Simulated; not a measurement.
# Preparing Th3N4 (R-3m) as a host crystal, part 3 of 3

Aim: the runs on the perfect crystal Th3N4 (R-3m) that a defect calculation needs first.

Plane-wave PAW DFT, r2SCAN; relaxation of the host's cell and atoms (the session's first sound run).

So far. Step 2 (Host cell relaxation): Little changed from the start: no atom moved by 0.005 Å and no cell edge by 0.1 %.

### 6. Defect free supercell relaxed from displaced atoms

This step: plane-wave PAW DFT, r2SCAN; relaxation of the defect-free supercell from random displacements, a test of the host's stability.

pristine.rattled/input.yaml

```yaml
crystal:
  lattice:
    - [-3.8734749844, 6.7090554749, -1.22e-08]
    - [-11.6204249533, 0.0, 0.0]
    - [-1.9367374922, 1.1181759291, 9.1548027454]
  atoms:
    - { symbol: Th, position: [0.0, 0.0, 0.0] }
    - { symbol: Th, position: [0.3890689738, 0.2593793159, 0.6655861573] }
    - { symbol: Th, position: [0.1109310262, 0.0739540175, 0.3344138427] }
    - { symbol: "N", position: [0.4337561936, 0.2891707958, 0.397462838] }
    - { symbol: "N", position: [0.0662438064, 0.0441625376, 0.602537162] }
    - { symbol: "N", position: [0.3115080872, 0.2076720581, 0.1309514772] }
    - { symbol: "N", position: [0.1884919128, 0.1256612752, 0.8690485228] }
    - { symbol: Th, position: [0.0, 0.3333333333, 0.0] }
    - { symbol: Th, position: [0.3890689738, 0.5927126492, 0.6655861573] }
    - { symbol: Th, position: [0.1109310262, 0.4072873508, 0.3344138427] }
    - { symbol: "N", position: [0.4337561936, 0.6225041291, 0.397462838] }
    - { symbol: "N", position: [0.0662438064, 0.3774958709, 0.602537162] }
    - { symbol: "N", position: [0.3115080872, 0.5410053914, 0.1309514772] }
    - { symbol: "N", position: [0.1884919128, 0.4589946086, 0.8690485228] }
    - { symbol: Th, position: [0.0, 0.6666666667, 0.0] }
    - { symbol: Th, position: [0.3890689738, 0.9260459825, 0.6655861573] }
    - { symbol: Th, position: [0.1109310262, 0.7406206841, 0.3344138427] }
    - { symbol: "N", position: [0.4337561936, 0.9558374624, 0.397462838] }
    - { symbol: "N", position: [0.0662438064, 0.7108292042, 0.602537162] }
    - { symbol: "N", position: [0.3115080872, 0.8743387248, 0.1309514772] }
    - { symbol: "N", position: [0.1884919128, 0.7923279419, 0.8690485228] }
    - { symbol: Th, position: [0.5, 0.0, 0.0] }
    - { symbol: Th, position: [0.8890689738, 0.2593793159, 0.6655861573] }
    - { symbol: Th, position: [0.6109310262, 0.0739540175, 0.3344138427] }
    - { symbol: "N", position: [0.9337561936, 0.2891707958, 0.397462838] }
    - { symbol: "N", position: [0.5662438064, 0.0441625376, 0.602537162] }
    - { symbol: "N", position: [0.8115080872, 0.2076720581, 0.1309514772] }
    - { symbol: "N", position: [0.6884919128, 0.1256612752, 0.8690485228] }
    - { symbol: Th, position: [0.5, 0.3333333333, 0.0] }
    - { symbol: Th, position: [0.8890689738, 0.5927126492, 0.6655861573] }
    - { symbol: Th, position: [0.6109310262, 0.4072873508, 0.3344138427] }
    - { symbol: "N", position: [0.9337561936, 0.6225041291, 0.397462838] }
    - { symbol: "N", position: [0.5662438064, 0.3774958709, 0.602537162] }
    - { symbol: "N", position: [0.8115080872, 0.5410053914, 0.1309514772] }
    - { symbol: "N", position: [0.6884919128, 0.4589946086, 0.8690485228] }
    - { symbol: Th, position: [0.5, 0.6666666667, 0.0] }
    - { symbol: Th, position: [0.8890689738, 0.9260459825, 0.6655861573] }
    - { symbol: Th, position: [0.6109310262, 0.7406206841, 0.3344138427] }
    - { symbol: "N", position: [0.9337561936, 0.9558374624, 0.397462838] }
    - { symbol: "N", position: [0.5662438064, 0.7108292042, 0.602537162] }
    - { symbol: "N", position: [0.8115080872, 0.8743387248, 0.1309514772] }
    - { symbol: "N", position: [0.6884919128, 0.7923279419, 0.8690485228] }
basis:
  ecutwfc: 500
  xc_grid: 2
hamiltonian:
  xc: r2scan
kpoints:
  mp_grid: { grid: [1, 1, 1], shift: [0.25, 0.25, 0.25] }
scf:
  occupations: { method: fermi_dirac, width: 0.01 }
  max_iter: 80
output:
  forces: true
relax:
  f_tol: 0.01
  max_steps: 120
  random_displacement: { amplitude: 0.08, seed: 8863 }
checkpoint:
  write: "../pristine.rattled.run"
  compress: false
  write_wavefunctions: false
  write_every: 100000
```

Command:

```
$ dft run input.yaml --threads 4 --pin off --max-ram 7536MiB --backend cpu --events-out ev --progress --plain --runs-dir out
```

Numbers of over 12 decimals in the logs are rounded to 6 here.

What it wrote:

```text
[...]
Crystal: 42 atoms, lattice volume = 713.727 Å³
Basis set: ecut = 500 eV, 18153 PW (Γ), exchange–correlation on 120×180×144 points (8 copies of the dense FFT grid, shifted against one another)
Bands: 210, of which v1, the nominal top of the filled ones, is band 168 counted from 1 (167 counted from 0)
Symmetry: 1 space group operations
k-points: 1
[...]
SCF iter   1: F=—  HF=-247712.057916 eV  |F-HF|=—  |Δ(HF+E_count)|=         —  Δρ=1.41e-2  dr2=2.40e0  dr2_τ=2.52e0  ethr=1.77e-3  ⟨swp⟩=5.0  Hψ=866  notcnv=0  defer=23
[...]
SCF iter   8: F=-247713.120173 eV  HF=-247713.120174 eV  |F-HF|=6.67e-7  |Δ(HF+E_count)|=   6.83e-7  Δρ=1.35e-5  dr2=1.55e-6  dr2_τ=1.45e-7  ethr=7.44e-10  ⟨swp⟩=4.0  Hψ=702  notcnv=0
SCF 1 converged in 8 iterations: F = -247713.120173 eV  dr2 = 1.55e-6
[...]
relax step   1: F+E_penalty+E_count = -247713.12017322 eV  Δ(F+E_penalty+E_count) = +0.000e0 eV  max|allowed force component| = 2.413e0 eV/Å  Δτ_max = 0.0000 Å  (8 SCF iters, dr2 threshold 2.50e-6 eV, accepted)
[...]
relax step   2: F+E_penalty+E_count = -247712.59673576 eV  Δ(F+E_penalty+E_count) = +5.234e-1 eV  max|allowed force component| = 3.320e0 eV/Å  Δτ_max = 0.1948 Å  (7 SCF iters, dr2 threshold 1.00e-4 eV, rejected (line search))
relax step   3: F+E_penalty+E_count = -247714.87902785 eV  Δ(F+E_penalty+E_count) = -1.759e0 eV  max|allowed force component| = 8.417e-2 eV/Å  Δτ_max = 0.0896 Å  (9 SCF iters, accepted)
relax step   4: F+E_penalty+E_count = -247714.52407842 eV  Δ(F+E_penalty+E_count) = +3.549e-1 eV  max|allowed force component| = 7.431e-1 eV/Å  Δτ_max = 0.1000 Å  (8 SCF iters, dr2 threshold 4.43e-7 eV, rejected (line search))
relax step   5: F+E_penalty+E_count = -247714.88397492 eV  Δ(F+E_penalty+E_count) = -4.947e-3 eV  max|allowed force component| = 4.905e-2 eV/Å  Δτ_max = 0.0153 Å  (9 SCF iters, accepted)
relax step   6: F+E_penalty+E_count = -247714.88550895 eV  Δ(F+E_penalty+E_count) = -1.534e-3 eV  max|allowed force component| = 1.325e-2 eV/Å  Δτ_max = 0.0093 Å  (7 SCF iters, dr2 threshold 1.50e-7 eV, accepted)
relax step   7: F+E_penalty+E_count = -247714.88543437 eV  Δ(F+E_penalty+E_count) = +7.459e-5 eV  max|allowed force component| = 1.731e-2 eV/Å  Δτ_max = 0.0042 Å  (6 SCF iters, rejected (line search))
relax step   8: F+E_penalty+E_count = -247714.88550894 eV  Δ(F+E_penalty+E_count) = +1.155e-8 eV  max|allowed force component| = 1.324e-2 eV/Å  Δτ_max = 0.0000 Å  (6 SCF iters, accepted)
relax step   9: F+E_penalty+E_count = -247714.88543452 eV  Δ(F+E_penalty+E_count) = +7.442e-5 eV  max|allowed force component| = 1.730e-2 eV/Å  Δτ_max = 0.0042 Å  (6 SCF iters, rejected (line search))
SCF iter   1: F=—  HF=-247714.886210 eV  |F-HF|=—  |Δ(HF+E_count)|=         —  Δρ=1.50e-4  dr2=1.66e-4  dr2_τ=1.31e-3  ethr=5.20e-7  ⟨swp⟩=2.0  Hψ=389  notcnv=0  defer=19
[...]
SCF iter   6: F=-247714.885663 eV  HF=-247714.885663 eV  |F-HF|=1.25e-9  |Δ(HF+E_count)|=   4.15e-8  Δρ=8.74e-7  dr2=4.73e-9  dr2_τ=5.76e-10  ethr=2.98e-11  ⟨swp⟩=4.0  Hψ=602  notcnv=0
SCF 10 converged in 6 iterations: F = -247714.885663 eV  dr2 = 4.73e-9
relax step  10: F+E_penalty+E_count = -247714.88566271 eV  Δ(F+E_penalty+E_count) = -1.538e-4 eV  max|allowed force component| = 2.255e-3 eV/Å  Δτ_max = 0.0021 Å  (6 SCF iters, accepted)
[...]
SCF iter   2: F=-247714.885663 eV  HF=-247714.885663 eV  |F-HF|=5.82e-10  |Δ(HF+E_count)|=  4.07e-10  Δρ=3.99e-7  dr2=6.98e-10  dr2_τ=1.96e-10  ethr=1.41e-12  ⟨swp⟩=3.0  Hψ=451  notcnv=0
SCF 11 converged in 2 iterations: F = -247714.885663 eV  dr2 = 6.98e-10
SCF converged after 2 iterations
Free energy (F): -247714.885663 eV
[...]
Internal energy: -247714.885663 eV  (E = F + TS)
E sigma→0 (E₀):  -247714.885663 eV
Fermi energy:    14.654911 eV
[...]
--- Forces (eV/Å), atoms counted from 1 ---
  atom   1  Th    -0.00126403    -0.00053676     0.00080049
  atom   2  Th     0.00106291     0.00079830    -0.00084882
  atom   3  Th     0.00037856    -0.00122766     0.00026382
  atom   4  N      0.00008954     0.00086125     0.00151178
  atom   5  N      0.00017834    -0.00016961    -0.00118325
  atom   6  N     -0.00073378    -0.00004014    -0.00051805
  atom   7  N     -0.00092371     0.00034516    -0.00015032
  atom   8  Th     0.00122556    -0.00093002     0.00080247
  atom   9  Th    -0.00117093     0.00052716    -0.00022682
  atom  10  Th     0.00117594     0.00037649     0.00031046
  atom  11  N      0.00019313     0.00046881    -0.00000198
  atom  12  N     -0.00075232    -0.00044168     0.00000093
  atom  13  N      0.00096500     0.00051898    -0.00050464
  atom  14  N      0.00018420    -0.00089453     0.00080848
  atom  15  Th    -0.00036898    -0.00226475     0.00015876
  atom  16  Th    -0.00053117     0.00123543     0.00091143
  atom  17  Th    -0.00035681    -0.00021199     0.00048571
  atom  18  N      0.00057783    -0.00017472    -0.00116335
  atom  19  N      0.00034215    -0.00050886    -0.00138884
  atom  20  N      0.00015225    -0.00029655    -0.00014671
  atom  21  N      0.00072797    -0.00023608     0.00039313
  atom  22  Th     0.00180844    -0.00065405     0.00034193
  atom  23  Th     0.00013161     0.00035128    -0.00088178
  atom  24  Th    -0.00142507    -0.00050395    -0.00029901
  atom  25  N      0.00037897     0.00129729     0.00063910
  atom  26  N      0.00043725    -0.00089039    -0.00139283
  atom  27  N     -0.00031235    -0.00127385    -0.00000032
  atom  28  N      0.00110022     0.00030449     0.00053943
  atom  29  Th    -0.00043333     0.00222358     0.00125321
  atom  30  Th    -0.00084267    -0.00073131     0.00104988
  atom  31  Th     0.00027602    -0.00036970    -0.00064716
  atom  32  N      0.00011316     0.00022964    -0.00190255
  atom  33  N     -0.00085662    -0.00048444     0.00161410
  atom  34  N      0.00062661     0.00039837     0.00008238
  atom  35  N     -0.00065462     0.00007752     0.00036002
  atom  36  Th    -0.00192371    -0.00016280     0.00063252
  atom  37  Th     0.00019079    -0.00069353     0.00005959
  atom  38  Th     0.00090195     0.00039286     0.00070806
  atom  39  N      0.00016755     0.00138894     0.00059717
  atom  40  N     -0.00036775     0.00006429    -0.00073084
  atom  41  N     -0.00040283     0.00063878     0.00002371
  atom  42  N     -0.00053482     0.00065700     0.00002518
  max |Σ_I F_I| component: 2.39e-3 eV/Å
--- Relaxed structure (10 steps of the walk, 6 accepted, 0 SCFs on fresh bases) ---
  F+E_penalty+E_count = -247714.88566271 eV   max|allowed force component| = 2.255e-3 eV/Å
  atoms:
    - { symbol: Th, position: [-0.000621, 0.000295, -0.000487] }
    - { symbol: Th, position: [0.388629, 0.259526, 0.665107] }
    - { symbol: Th, position: [0.110064, 0.074435, 0.333903] }
    - { symbol: N, position: [0.432321, 0.289782, 0.396952] }
    - { symbol: N, position: [0.066332, 0.044175, 0.602028] }
    - { symbol: N, position: [0.310194, 0.208276, 0.130420] }
    - { symbol: N, position: [0.188462, 0.125599, 0.868616] }
    - { symbol: Th, position: [-0.000624, 0.333604, -0.000491] }
    - { symbol: Th, position: [0.388658, 0.592809, 0.665109] }
    - { symbol: Th, position: [0.110007, 0.407792, 0.333911] }
    - { symbol: N, position: [0.432334, 0.623114, 0.397012] }
    - { symbol: N, position: [0.066343, 0.377491, 0.602007] }
    - { symbol: N, position: [0.310098, 0.541738, 0.130428] }
    - { symbol: N, position: [0.188641, 0.458869, 0.868599] }
    - { symbol: Th, position: [-0.000616, 0.666959, -0.000512] }
    - { symbol: Th, position: [0.388631, 0.926173, 0.665122] }
    - { symbol: Th, position: [0.110055, 0.741087, 0.333910] }
    - { symbol: N, position: [0.432342, 0.956438, 0.397072] }
    - { symbol: N, position: [0.066357, 0.710818, 0.602052] }
    - { symbol: N, position: [0.310237, 0.874996, 0.130442] }
    - { symbol: N, position: [0.188508, 0.792291, 0.868620] }
    - { symbol: Th, position: [0.499370, 0.000302, -0.000511] }
    - { symbol: Th, position: [0.888616, 0.259513, 0.665124] }
    - { symbol: Th, position: [0.610061, 0.074408, 0.333928] }
    - { symbol: N, position: [0.932337, 0.289788, 0.396997] }
    - { symbol: N, position: [0.566357, 0.044170, 0.602044] }
    - { symbol: N, position: [0.810331, 0.208279, 0.130428] }
    - { symbol: N, position: [0.688455, 0.125674, 0.868617] }
    - { symbol: Th, position: [0.499331, 0.333617, -0.000462] }
    - { symbol: Th, position: [0.888625, 0.592846, 0.665097] }
    - { symbol: Th, position: [0.610056, 0.407758, 0.333909] }
    - { symbol: N, position: [0.932300, 0.623125, 0.397079] }
    - { symbol: N, position: [0.566364, 0.377483, 0.601925] }
    - { symbol: N, position: [0.810234, 0.541686, 0.130392] }
    - { symbol: N, position: [0.688470, 0.458883, 0.868619] }
    - { symbol: Th, position: [0.499362, 0.666960, -0.000502] }
    - { symbol: Th, position: [0.888664, 0.926174, 0.665107] }
    - { symbol: Th, position: [0.610023, 0.741115, 0.333906] }
    - { symbol: N, position: [0.932345, 0.956436, 0.397027] }
    - { symbol: N, position: [0.566320, 0.710817, 0.602036] }
    - { symbol: N, position: [0.810175, 0.874990, 0.130417] }
    - { symbol: N, position: [0.688455, 0.792260, 0.868611] }
```

The job ended after 99 s (4 threads of Arm Neoverse V2, shared host; peak memory 1.6 GiB; 6.4 min of CPU time).

Relaxation path:

```csv
step,energy less that of the first step (eV),largest force component (eV/Å)
1,0.0000,2.4128
2,0.5234,3.3205
3,-1.7589,0.0842
4,-1.4039,0.7431
5,-1.7638,0.0490
6,-1.7653,0.0132
7,-1.7653,0.0173
8,-1.7653,0.0132
9,-1.7653,0.0173
10,-1.7655,0.0023
```

Relaxation steps 2, 4, 7, 9 were tried and not accepted.

The relaxation ends 42 meV an atom lower than the displaced start, with a largest force component of 0.0023 eV/Å.

### 7. What came out

| Item | Value |
| --- | --- |
| primitive cell vectors, lengths | 9.424, 9.424, 9.424 Å |
| supercell relaxed in its symmetry less the displaced and relaxed one | 0.000 eV |
| energy an atom at one point at (¼, ¼, ¼) less that on the dense mesh | -0.003 eV |

**Reading.** Step 5: First to last step the energy falls by 0.002 eV; the largest move, 0.005 Å, is that of N25 and 11 other atoms alike. Step 6: The energy fell by 1.765 eV from the randomly displaced start; against the sites as typed, N14 ends farthest off, by 0.01 Å, once the mean shift is taken out. The displaced cell ends within 0.01 eV of the symmetric one relaxed in its symmetry, so no lower structure shows in this supercell. All at zero temperature.

[Logs are printed without paths, hosts, clocks, repeated set-up lines and the standing remarks that a program may print on its own settings, such as how far it seeks lower states.]

[Hosts, paths, dates, database ids (printed as entryN), source tags and the programs' standing remarks are cut or masked in the printed files.]

[Runs of the host that timed out are not shown.]

[For some hosts the program warned that the k-mesh of the response run may be too coarse for force constants and the static dielectric constant; such warnings are not always shown.]
